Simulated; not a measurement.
# SnO2 (P4_2/mnm): S_O, q = −1

Wanted: the geometry of S_O at charge −1 in SnO2 (P4_2/mnm), and the states that it brings. We take a cell of 72 host atoms with 1 O taken out and 1 S put in.

Program: an electronic-structure code. Level of theory: plane-wave PAW DFT, r2SCAN; relaxation and single points of a defect supercell at fixed charge in a uniform background. Results are calculated unless marked as measured.

### 1. Starting point

The cell holds 72 atoms: 24 Sn, 47 O and 1 S. Cell: a = 9.516 Å, b = 9.516 Å, c = 9.602 Å, α = 90.0°, β = 90.0°, γ = 90.0°. It derives from SnO2 (space group P4_2/mnm). Nearest the centre at fractional (0.403, 0.597, 0.500): S28 at 0.00 Å, Sn25 at 2.06 Å, Sn62 at 2.07 Å, Sn68 at 2.07 Å, O45 at 2.61 Å, O65 at 2.92 Å, O71 at 2.92 Å, O30 at 2.92 Å. The cell carries charge −1.

The host's dielectric constants go in as inputs: (4.60, 4.60, 4.91) for the electrons alone, (13.48, 13.48, 10.42) with the ions, from a response run on this crystal (DFPT, PBEsol) at that run's own cell.

The cell's shortest repeat is 9.5 Å.

Spin is on, and the cell's moment is fixed at 1 μB.

### 2. Relaxation, r2SCAN

Each atom starts 0.05 Å or so off its site in a random direction: a symmetric start keeps its symmetry, and would miss off-centre moves and Jahn–Teller distortions. Forces are taken at one point at (¼, ¼, ¼). The cell holds 1 electron more than the neutral one, with a uniform background that keeps it neutral on the whole. The electron count is odd, so at least one spin is unpaired; this run locks the moment at 1 μB.

qm1_M1.relax/input.yaml reads:

```yaml
crystal:
  lattice:
    - [9.51550307, 0.0, 0.0]
    - [0.0, 9.51550307, 0.0]
    - [0.0, 0.0, 9.60204439]
  atoms:
    - { symbol: Sn, position: [0.25, 0.25, 0.16666667] }
    - { symbol: Sn, position: [0.0, 0.0, 0.0] }
    - { symbol: O, position: [0.09702862, 0.40297138, 0.16666667] }
    - { symbol: O, position: [0.40297138, 0.09702862, 0.16666667] }
    - { symbol: O, position: [0.15297138, 0.15297138, 0.0] }
    - { symbol: O, position: [0.34702862, 0.34702862, 0.0] }
    - { symbol: Sn, position: [0.25, 0.25, 0.5] }
    - { symbol: Sn, position: [0.0, 0.0, 0.33333333] }
    - { symbol: O, position: [0.09702862, 0.40297138, 0.5] }
    - { symbol: O, position: [0.40297138, 0.09702862, 0.5] }
    - { symbol: O, position: [0.15297138, 0.15297138, 0.33333333] }
    - { symbol: O, position: [0.34702862, 0.34702862, 0.33333333] }
    - { symbol: Sn, position: [0.25, 0.25, 0.83333333] }
    - { symbol: Sn, position: [0.0, 0.0, 0.66666667] }
    - { symbol: O, position: [0.09702862, 0.40297138, 0.83333333] }
    - { symbol: O, position: [0.40297138, 0.09702862, 0.83333333] }
    - { symbol: O, position: [0.15297138, 0.15297138, 0.66666667] }
    - { symbol: O, position: [0.34702862, 0.34702862, 0.66666667] }
    - { symbol: Sn, position: [0.25, 0.75, 0.16666667] }
    - { symbol: Sn, position: [0.0, 0.5, 0.0] }
    - { symbol: O, position: [0.09702862, 0.90297138, 0.16666667] }
    - { symbol: O, position: [0.40297138, 0.59702862, 0.16666667] }
    - { symbol: O, position: [0.15297138, 0.65297138, 0.0] }
    - { symbol: O, position: [0.34702862, 0.84702862, 0.0] }
    - { symbol: Sn, position: [0.25, 0.75, 0.5] }
    - { symbol: Sn, position: [0.0, 0.5, 0.33333333] }
    - { symbol: O, position: [0.09702862, 0.90297138, 0.5] }
    - { symbol: S, position: [0.40297138, 0.59702862, 0.5] }
    - { symbol: O, position: [0.15297138, 0.65297138, 0.33333333] }
    - { symbol: O, position: [0.34702862, 0.84702862, 0.33333333] }
    - { symbol: Sn, position: [0.25, 0.75, 0.83333333] }
    - { symbol: Sn, position: [0.0, 0.5, 0.66666667] }
    - { symbol: O, position: [0.09702862, 0.90297138, 0.83333333] }
    - { symbol: O, position: [0.40297138, 0.59702862, 0.83333333] }
    - { symbol: O, position: [0.15297138, 0.65297138, 0.66666667] }
    - { symbol: O, position: [0.34702862, 0.84702862, 0.66666667] }
    - { symbol: Sn, position: [0.75, 0.25, 0.16666667] }
    - { symbol: Sn, position: [0.5, 0.0, 0.0] }
    - { symbol: O, position: [0.59702862, 0.40297138, 0.16666667] }
    - { symbol: O, position: [0.90297138, 0.09702862, 0.16666667] }
    - { symbol: O, position: [0.65297138, 0.15297138, 0.0] }
    - { symbol: O, position: [0.84702862, 0.34702862, 0.0] }
    - { symbol: Sn, position: [0.75, 0.25, 0.5] }
    - { symbol: Sn, position: [0.5, 0.0, 0.33333333] }
    - { symbol: O, position: [0.59702862, 0.40297138, 0.5] }
    - { symbol: O, position: [0.90297138, 0.09702862, 0.5] }
    - { symbol: O, position: [0.65297138, 0.15297138, 0.33333333] }
    - { symbol: O, position: [0.84702862, 0.34702862, 0.33333333] }
    - { symbol: Sn, position: [0.75, 0.25, 0.83333333] }
    - { symbol: Sn, position: [0.5, 0.0, 0.66666667] }
    - { symbol: O, position: [0.59702862, 0.40297138, 0.83333333] }
    - { symbol: O, position: [0.90297138, 0.09702862, 0.83333333] }
    - { symbol: O, position: [0.65297138, 0.15297138, 0.66666667] }
    - { symbol: O, position: [0.84702862, 0.34702862, 0.66666667] }
    - { symbol: Sn, position: [0.75, 0.75, 0.16666667] }
    - { symbol: Sn, position: [0.5, 0.5, 0.0] }
    - { symbol: O, position: [0.59702862, 0.90297138, 0.16666667] }
    - { symbol: O, position: [0.90297138, 0.59702862, 0.16666667] }
    - { symbol: O, position: [0.65297138, 0.65297138, 0.0] }
    - { symbol: O, position: [0.84702862, 0.84702862, 0.0] }
    - { symbol: Sn, position: [0.75, 0.75, 0.5] }
    - { symbol: Sn, position: [0.5, 0.5, 0.33333333] }
    - { symbol: O, position: [0.59702862, 0.90297138, 0.5] }
    - { symbol: O, position: [0.90297138, 0.59702862, 0.5] }
    - { symbol: O, position: [0.65297138, 0.65297138, 0.33333333] }
    - { symbol: O, position: [0.84702862, 0.84702862, 0.33333333] }
    - { symbol: Sn, position: [0.75, 0.75, 0.83333333] }
    - { symbol: Sn, position: [0.5, 0.5, 0.66666667] }
    - { symbol: O, position: [0.59702862, 0.90297138, 0.83333333] }
    - { symbol: O, position: [0.90297138, 0.59702862, 0.83333333] }
    - { symbol: O, position: [0.65297138, 0.65297138, 0.66666667] }
    - { symbol: O, position: [0.84702862, 0.84702862, 0.66666667] }
  host:
    repeats: [2, 2, 3]
    atoms:
      - { symbol: Sn, position: [0.5, 0.5, 0.5] }
      - { symbol: Sn, position: [0.0, 0.0, 0.0] }
      - { symbol: O, position: [0.19405723, 0.80594277, 0.5] }
      - { symbol: O, position: [0.80594277, 0.19405723, 0.5] }
      - { symbol: O, position: [0.30594277, 0.30594277, 0.0] }
      - { symbol: O, position: [0.69405723, 0.69405723, 0.0] }
total_charge: -1
basis:
  ecutwfc: 500
  xc_grid: 2
hamiltonian:
  xc: r2scan
  pseudopotentials: { kind: paw, paw: { folder: soft_1 } }
kpoints:
  mp_grid: { grid: [1, 1, 1], shift: [0.25, 0.25, 0.25] }
magnetization:
  spin_polarized: true
  initial_magnetization: 1
  spin_locking: { lock_magnetization: hard }
scf:
  occupations: { method: fixed }
  max_iter: 80
output:
  forces: true
  charged_corrections:
    epsilon: [4.6, 4.6, 4.91]
    static_epsilon: [13.48, 13.48, 10.42]
    defect_position: [0.402971, 0.597029, 0.5]
relax:
  f_tol: 0.02
  max_steps: 80
  random_displacement: { amplitude: 0.05, seed: 6217 }
checkpoint:
  write: "../qm1_M1.relax.run"
  compress: false
  write_wavefunctions: true
  write_every: 100000
```

Command:

```sh
> dft run input.yaml --threads 4 --pin off --max-ram 15073MiB --backend cpu --events-out ev --progress --plain --runs-dir out
```

Numbers of over 12 decimals in the logs are rounded to 6 here.

The log of the run:

```text
[... repeated set-up lines and file paths are left out, and long positions are rounded to six places ...]
Warning: This run holds its total moment fixed (magnetization.spin_locking.lock_magnetization: hard) and mixes its density by anderson or broyden (scf.mixing.algorithm, typed or taken by auto). [...]
Engine: dft, aarch64-unknown-linux-gnu
Pseudopotentials: kind: paw
Pseudopotential: Sn, paw, valence charge 14, recommended cutoff 500 eV (meta_gga), soft_1/Sn.paw
Pseudopotential: O, paw, valence charge 6, recommended cutoff 500 eV (meta_gga), soft_1/O.paw
Pseudopotential: S, paw, valence charge 6, recommended cutoff 500 eV (meta_gga), soft_1/S.paw
Functional definition: r2SCAN
  parameter k0 = 0.174
  parameter k1 = 0.065
  parameter a1 = 4.9479
  exchange = r2scan_x(k0 = k0, k1 = k1, a1 = a1)
  correlation = r2scan_c
Crystal: 72 atoms, lattice volume = 869.415 Å³
Basis set: ecut = 500 eV, 22119 PW (Γ), exchange–correlation on 144×144×144 points (8 copies of the dense FFT grid, shifted against one another)
Bands: 385, of which v1, the nominal top of the filled ones, is band 313 counted from 1 (312 counted from 0)
Symmetry: 1 space group operations
k-points: 1
Non-local potential: Sn, projectors of the file, l = 0: 2, l = 1: 2, l = 2: 2, l = 3: 1
Non-local potential: O, projectors of the file, l = 0: 2, l = 1: 2, l = 2: 1
Non-local potential: S, projectors of the file, l = 0: 2, l = 1: 2, l = 2: 1
PAW form: soft (Blöchl's): semilocal exchange-correlation on the pseudo side does not see the compensation charge
PAW frozen core: Sn, regenerated for the run's functional (the file was generated under x = pbe(κ = 0.804, μ = 0.219515), c = pbe(β = 0.066725))
PAW frozen core: O, regenerated for the run's functional (the file was generated under x = pbe(κ = 0.804, μ = 0.219515), c = pbe(β = 0.066725))
PAW frozen core: S, regenerated for the run's functional (the file was generated under x = pbe(κ = 0.804, μ = 0.219515), c = pbe(β = 0.066725))
PAW one-centre angular grid: Sn, 590 points (default); XC on 160 Gauss nodes
PAW one-centre angular grid: O, 302 points (default); XC on 160 Gauss nodes
PAW one-centre angular grid: S, 302 points (default); XC on 160 Gauss nodes
Initial density: superposition of atomic densities (chi_scale 0.1, normalization cell, long waves kept (reshape's long-wave potential 0.24 eV rms))
Starting moments: Σ|m| = 1 μB on 72 of 72 sites
Initial wavefunctions: pseudopotential atomic-orbital guess
Functional: x = r2scan, c = r2scan; τ floored in thin density (d = 2e-4 eV/Å³)
SCF iter   1: F=—  HF=-172550.564481 eV  |F-HF|=—  |Δ(HF+E_count)|=         —  Δρ=4.06e-2 (↑3.96e-2 ↓4.06e-2)  dr2=4.54e1  dr2_τ=1.53e0  dr2_m=4.96e-3  M=1.000 μB ∫|m|=1.014 μB  β_m=1.20  ethr=3.10e-3  ⟨swp⟩=5.0  Hψ=2848  notcnv=0  defer=136
preconditioner: auto → Resta (q_TF=auto, 2.582 Å⁻¹)  ε∞=3.2  [insulator: Δε(μ)=1.475 eV  Ē_g=21.070 eV  n_scr=250 (ndim 8)  ℏωp=31.5 eV  f_vac=0.000  ε∞_Penn≈3.2]
spin=Collinear: Resta preconditioning applied to the charge; magnetization (m = ρ↑ − ρ↓) channel mixes plain (no charge-response kernel on spin).
SCF iter   2: F=—  HF=-172547.767448 eV  |F-HF|=—  |Δ(HF+E_count)|=    2.80e0  Δρ=2.63e-2 (↑2.63e-2 ↓2.63e-2)  dr2=1.75e1  dr2_τ=1.21e-1  dr2_m=6.29e-5  M=1.000 μB ∫|m|=1.059 μB  β_m=1.20  ethr=3.10e-3  ⟨swp⟩=3.0  Hψ=1233  notcnv=0  defer=135  κ⁻¹=1.0e0(r=1)
SCF iter   3: F=—  HF=-172548.225066 eV  |F-HF|=—  |Δ(HF+E_count)|=   4.58e-1  Δρ=1.33e-2 (↑1.32e-2 ↓1.33e-2)  dr2=3.10e0  dr2_τ=4.41e-2  dr2_m=1.05e-4  M=1.000 μB ∫|m|=1.074 μB  β_m=1.20  ethr=2.81e-3  ⟨swp⟩=3.0  Hψ=1272  notcnv=0  defer=137  κ⁻¹=8.9e-2(r=2)
SCF iter   4: F=—  HF=-172548.560000 eV  |F-HF|=—  |Δ(HF+E_count)|=   3.35e-1  Δρ=6.32e-3 (↑6.32e-3 ↓6.26e-3)  dr2=5.67e-1  dr2_τ=1.48e-2  dr2_m=5.22e-5  M=1.000 μB ∫|m|=1.076 μB  β_m=1.20  ethr=4.96e-4  ⟨swp⟩=2.0  Hψ=934  notcnv=0  defer=140  κ⁻¹=1.4e-2(r=3)
SCF iter   5: F=—  HF=-172548.666003 eV  |F-HF|=—  |Δ(HF+E_count)|=   1.06e-1  Δρ=1.34e-3 (↑1.34e-3 ↓1.29e-3)  dr2=3.58e-2  dr2_τ=7.59e-4  dr2_m=3.59e-5  M=1.000 μB ∫|m|=1.078 μB  β_m=1.20  ethr=9.07e-5  ⟨swp⟩=2.0  Hψ=934  notcnv=0  defer=140  κ⁻¹=2.4e-4(r=4)
SCF iter   6: F=—  HF=-172548.684804 eV  |F-HF|=—  |Δ(HF+E_count)|=   1.88e-2  Δρ=5.01e-4 (↑4.16e-4 ↓5.01e-4)  dr2=2.84e-3  dr2_τ=9.81e-5  dr2_m=1.26e-4  M=1.000 μB ∫|m|=1.078 μB  β_m=1.20  ethr=5.73e-6  ⟨swp⟩=3.0  Hψ=1372  notcnv=0  defer=141  κ⁻¹=7.1e-5(r=5)
SCF iter   7: F=—  HF=-172548.687177 eV  |F-HF|=—  |Δ(HF+E_count)|=   2.37e-3  Δρ=2.27e-4 (↑2.27e-4 ↓2.26e-4)  dr2=8.33e-4  dr2_τ=2.35e-5  dr2_m=3.40e-6  M=1.000 μB ∫|m|=1.077 μB  β_m=1.20  ethr=4.55e-7  ⟨swp⟩=2.0  Hψ=1352  notcnv=0  defer=141  κ⁻¹=1.9e-5(r=6)
SCF iter   8: F=—  HF=-172548.687278 eV  |F-HF|=—  |Δ(HF+E_count)|=   1.01e-4  Δρ=8.85e-5 (↑8.76e-5 ↓8.85e-5)  dr2=1.76e-4  dr2_τ=3.79e-6  dr2_m=1.20e-6  M=1.000 μB ∫|m|=1.077 μB  β_m=1.20  ethr=1.33e-7  ⟨swp⟩=2.0  Hψ=1254  notcnv=0  defer=141  κ⁻¹=4.6e-6(r=7)
SCF iter   9: F=—  HF=-172548.687364 eV  |F-HF|=—  |Δ(HF+E_count)|=   8.62e-5  Δρ=3.31e-5 (↑3.31e-5 ↓3.03e-5)  dr2=2.32e-5  dr2_τ=3.28e-7  dr2_m=1.71e-7  M=1.000 μB ∫|m|=1.077 μB  β_m=1.20  ethr=2.81e-8  ⟨swp⟩=2.0  Hψ=1258  notcnv=0  defer=141  κ⁻¹=1.4e-6(r=8)
SCF iter  10: F=-172548.687372 eV  HF=-172548.687375 eV  |F-HF|=2.42e-6  |Δ(HF+E_count)|=   1.09e-5  Δρ=1.35e-5 (↑1.35e-5 ↓1.35e-5)  dr2=3.07e-6  dr2_τ=7.81e-8  dr2_m=8.81e-9  M=1.000 μB ∫|m|=1.077 μB  ethr=1.60e-9  ⟨swp⟩=4.0  Hψ=2312  notcnv=0
SCF 1 converged in 10 iterations: F = -172548.687372 eV  dr2 = 3.07e-6
  greatest PAW one-centre occupation: 0.996 electrons in one spin orbital (limit 2), on the Sn atom at site 31 (counted from 0), in its partial waves of l = 2
relax step   1: F+E_penalty+E_count = -172548.68737246 eV  Δ(F+E_penalty+E_count) = +0.000e0 eV  max|allowed force component| = 8.485e0 eV/Å  Δτ_max = 0.0000 Å  (10 SCF iters, dr2 threshold 1.00e-5 eV, accepted)
[... the SCF cycles and remarks between the steps are left out from here to the last step ...]
relax step   2: F+E_penalty+E_count = -172552.78943686 eV  Δ(F+E_penalty+E_count) = -4.102e0 eV  max|allowed force component| = 1.979e0 eV/Å  Δτ_max = 0.1949 Å  (7 SCF iters, dr2 threshold 1.00e-4 eV, accepted)
relax step   3: F+E_penalty+E_count = -172554.11372888 eV  Δ(F+E_penalty+E_count) = -1.324e0 eV  max|allowed force component| = 5.764e-1 eV/Å  Δτ_max = 0.2000 Å  (8 SCF iters, dr2 threshold 1.00e-4 eV, accepted)
[...]
SCF iter   3: F=—  HF=-172554.170578 eV  |F-HF|=—  |Δ(HF+E_count)|=   2.57e-5  Δρ=1.04e-4 (↑1.04e-4 ↓1.04e-4)  dr2=1.88e-4  dr2_τ=2.82e-6  dr2_m=5.98e-9  M=1.000 μB ∫|m|=1.076 μB  β_m=1.20  ethr=9.01e-8  ⟨swp⟩=2.0  Hψ=1148  notcnv=0  defer=137  κ⁻¹=3.4e-2(r=2)
SCF iter   4: F=—  HF=-172554.170644 eV  |F-HF|=—  |Δ(HF+E_count)|=   6.60e-5  Δρ=2.91e-5 (↑2.88e-5 ↓2.91e-5)  dr2=2.57e-5  dr2_τ=1.70e-7  dr2_m=2.04e-9  M=1.000 μB ∫|m|=1.076 μB  β_m=1.20  ethr=3.01e-8  ⟨swp⟩=2.0  Hψ=1258  notcnv=0  defer=137  κ⁻¹=8.3e-4(r=3)
SCF iter   5: F=—  HF=-172554.171713 eV  |F-HF|=—  |Δ(HF+E_count)|=   1.07e-3  Δρ=1.29e-5 (↑1.29e-5 ↓1.24e-5)  dr2=4.74e-6  dr2_τ=4.20e-8  dr2_m=3.54e-9  M=1.000 μB ∫|m|=1.076 μB  β_m=1.20  ethr=4.11e-9  ⟨swp⟩=2.0  Hψ=1148  notcnv=0  defer=137  κ⁻¹=3.4e-4(r=4)
SCF iter   6: F=—  HF=-172554.171713 eV  |F-HF|=—  |Δ(HF+E_count)|=   1.05e-7  Δρ=3.99e-6 (↑3.96e-6 ↓3.99e-6)  dr2=3.23e-7  dr2_τ=7.18e-9  dr2_m=1.19e-9  M=1.000 μB ∫|m|=1.076 μB  β_m=1.20  ethr=7.59e-10  ⟨swp⟩=2.0  Hψ=1258  notcnv=0  defer=137  κ⁻¹=6.3e-5(r=5)
SCF iter   7: F=—  HF=-172554.171713 eV  |F-HF|=—  |Δ(HF+E_count)|=   2.52e-7  Δρ=2.59e-6 (↑2.55e-6 ↓2.59e-6)  dr2=1.19e-7  dr2_τ=2.64e-9  dr2_m=2.60e-10  M=1.000 μB ∫|m|=1.076 μB  β_m=1.20  ethr=1.60e-11  ⟨swp⟩=4.0  Hψ=2319  notcnv=0  κ⁻¹=7.8e-6(r=6)
SCF iter   8: F=-172554.171713 eV  HF=-172554.171713 eV  |F-HF|=2.37e-8  |Δ(HF+E_count)|=   1.94e-7  Δρ=1.25e-6 (↑1.25e-6 ↓1.16e-6)  dr2=2.74e-8  dr2_τ=4.28e-10  dr2_m=3.52e-10  M=1.000 μB ∫|m|=1.076 μB  ethr=1.60e-11  ⟨swp⟩=4.0  Hψ=2307  notcnv=0
SCF 6 converged in 8 iterations: F = -172554.171713 eV  dr2 = 2.74e-8
relax step   6: F+E_penalty+E_count = -172554.17171347 eV  Δ(F+E_penalty+E_count) = -3.503e-4 eV  max|allowed force component| = 1.712e-2 eV/Å  Δτ_max = 0.0169 Å  (8 SCF iters, accepted)
NSCF: frozen V_eff on 1 k-points
the band table was solved once a step of the walk had ended and its energy, with any forces and stress, was formed, with the checks that follow a solve (3346 applications of the Hamiltonian). They found nothing against the state; [...]
iter 1 solved again at ethr=4.36e-12 eV; its pass at ethr=3.10e-3 eV (dr2=2.72e-8 eV) is discarded
SCF iter   1: F=—  HF=-172554.171713 eV  |F-HF|=—  |Δ(HF+E_count)|=         —  Δρ=1.25e-6 (↑1.25e-6 ↓1.16e-6)  dr2=2.74e-8  dr2_τ=4.28e-10  dr2_m=3.52e-10  M=1.000 μB ∫|m|=1.076 μB  β_m=1.20  ethr=4.36e-12  ⟨swp⟩=1.0  Hψ=2138  notcnv=0
SCF iter   2: F=-172554.171713 eV  HF=-172554.171713 eV  |F-HF|=1.36e-8  |Δ(HF+E_count)|=   1.24e-8  Δρ=9.03e-7 (↑8.87e-7 ↓9.03e-7)  dr2=1.62e-8  dr2_τ=2.25e-10  dr2_m=1.17e-11  M=1.000 μB ∫|m|=1.076 μB  ethr=4.36e-12  ⟨swp⟩=2.0  Hψ=1403  notcnv=0
SCF 7 converged in 2 iterations: F = -172554.171713 eV  dr2 = 1.62e-8
NSCF: frozen V_eff on 1 k-points
the band table was solved once a step of the walk had ended and its energy, with any forces and stress, was formed, with the checks that follow a solve (2413 applications of the Hamiltonian). They found nothing against the state; [...]
SCF converged after 2 iterations
Stability not checked: this state was not tested for a lower state beside it, because the mixer in use, unlike msr1, does not test its closes by its own steps (another_mixer; see scf.mixing.algorithm and scf.lower_state_search)
Magnetization: 1.0000 μB (313.0000 up, 312.0000 down)
Absolute magnetization: 1.0582 μB (∫|ρ↑−ρ↓|, with the PAW one-centre terms)
Spin contamination: 0.0002 ħ² per cell (⟨S²⟩ above its minimum at these occupations)
Per-site moments (μB) at R_I (Å): [(0.00713464, 0.839560), (0.00686727, 0.841334), (0.00695433, 0.852599), [... 69 left out ...]
Free energy (F): -172554.171713 eV
Harris-Foulkes:  -172554.171713 eV  (|F-HF|=1.36e-8)
Internal energy: -172554.171713 eV  (E = F + TS)
E sigma→0 (E₀):  -172554.171713 eV
Fermi energy:    12.001886 (↑ 12.001886, ↓ 9.482057) eV
--- Per-component energies (eV) ---
  E_band       = -1807.502733
  E_kinetic    = 12234.197200
  E_local      = -38118.626056  (includes V_loc(G=0)·N_el)
  E_nonlocal   = 5965.021788
  E_hartree    = 17459.513854
  E_xc         = -6189.354543
  E_vxc        = -6927.687573  (∫ρ·V_xc dr)
  E_paw        = -113973.826388  (= ΣΔE_a)
  E_vpaw       = -10311.812798  (= ΣTr[D̂ρ^β])
  E_aug_tail   = 0.014821  (compensation charges beyond the density's cutoff)
  E_vtau       = 432.363114  (kinetic-family band-sum trace: ∫τ·v_τ [+ j·A + Jᵃ·Aᵃ] dr)
  E_ewald      = -49947.149099
  E_core_change = 16.036709  (= ΣΔE_core)
  E_smearing   = -0.000000  (= −TS)
  E_closure    = -0.000000  (closes the sum)
  E_deformation_potential = -17.811154  (in the stress; not in F)
  Σ components = -172554.171713   (vs F -172554.171713, Δ=0.00e0)
--- Forces (eV/Å), atoms counted from 1 ---
  atom   1  Sn     0.00565643     0.00244711     0.00466857
  atom   2  Sn     0.00415401     0.00361400     0.00057380
  [... 22 atoms left out ...]
  atom  25  Sn     0.01707681    -0.01228595    -0.00052940
  [... 2 atoms left out ...]
  atom  28  S     -0.00321079    -0.00608841     0.00273089
  atom  29  O     -0.00438476     0.00012397    -0.00210067
  [... 5 atoms left out ...]
  atom  35  O     -0.00431795     0.00113944     0.00108813
  atom  36  O     -0.00182369     0.00697375     0.00473149
  [... 8 atoms left out ...]
  atom  45  O      0.01053708    -0.00515252     0.00129797
  [... 16 atoms left out ...]
  atom  62  Sn    -0.01468566     0.00661231     0.01397787
  [... 2 atoms left out ...]
  atom  65  O      0.00824691     0.00339308    -0.00553856
  [... 2 atoms left out ...]
  atom  68  Sn    -0.01554386     0.00551202    -0.01383305
  [... 2 atoms left out ...]
  atom  71  O      0.00869197     0.00424021     0.00561798
  [... 1 atom left out ...]
  max |Σ_I F_I| component: 3.37e-3 eV/Å
--- Charged-cell corrections in eV (Makov–Payne, q = -1.000 e, ε = [13.480, 13.480, 10.420]) ---
  F (periodic)     = -172554.171713  (uncorrected; the corrections below are reported, never added to it)
  E_corr1          = +0.171879  (monopole, q²α_M/2ε̄L, of the cell on which ε is isotropic)
  F Makov-Payne    = -172553.999834  (F + E_corr1; no measured alignment; for a localised charge, not one spread in a band: unchecked)
  no potential alignment in this run, which stands beside a crystal: run the host's input off dft write-host-input, and read the two finished runs by dft place-levels (neither reads a slab, a wire or a sheet, whose cell leaves a vacuum)
--- Band table (eV) ---
  k-point 0 ↑: bands = ["-12.7557", "-12.6043", "-12.5254", "-12.4793", [... 377 left out ...] "20.9528", "20.9938", "21.0251", "21.0718"]
  k-point 0 ↓: bands = ["-12.7446", "-12.5936", "-12.5145", "-12.4686", [... 377 left out ...] "20.9907", "21.0334", "21.0641", "21.1100"]
--- Relaxed structure (6 steps of the walk, 6 accepted, 0 SCFs on fresh bases) ---
  F+E_penalty+E_count = -172554.17171347 eV   max|allowed force component| = 1.712e-2 eV/Å
  atoms:
    - { symbol: Sn, position: [0.250475, 0.247095, 0.165773] }
    - { symbol: Sn, position: [0.001909, -0.002660, -0.000155] }
    [... 22 atoms left out ...]
    - { symbol: Sn, position: [0.232912, 0.775730, 0.499877] }
    [... 2 atoms left out ...]
    - { symbol: S, position: [0.365746, 0.572854, 0.499800] }
    - { symbol: O, position: [0.138063, 0.666953, 0.331004] }
    [... 5 atoms left out ...]
    - { symbol: O, position: [0.138014, 0.667046, 0.668457] }
    - { symbol: O, position: [0.342128, 0.854024, 0.668575] }
    [... 8 atoms left out ...]
    - { symbol: O, position: [0.605725, 0.400796, 0.499839] }
    [... 16 atoms left out ...]
    - { symbol: Sn, position: [0.513419, 0.488218, 0.323770] }
    [... 2 atoms left out ...]
    - { symbol: O, position: [0.656040, 0.650040, 0.331846] }
    [... 2 atoms left out ...]
    - { symbol: Sn, position: [0.513330, 0.488177, 0.675861] }
    [... 2 atoms left out ...]
    - { symbol: O, position: [0.655896, 0.650063, 0.667546] }
    [... 1 atom left out ...]
```

It took 5.8 min on 4 threads of Arm Neoverse V2, shared host; peak memory 4.9 GiB; 23 min of CPU time.

(Part 1 of 2 ends here.)

[Logs are printed without paths, hosts, clocks, repeated set-up lines and the standing remarks that a program may print on its own settings, such as how far it seeks lower states.]

[Hosts, paths, dates, database ids (printed as entryN), source tags and the programs' standing remarks are cut or masked in the printed files.]

[A defect's name tells the site on which it was built; relaxed atoms can leave that site.]

[For some hosts the program warned that the k-mesh of the response run may be too coarse for force constants and the static dielectric constant; such warnings are not shown here.]
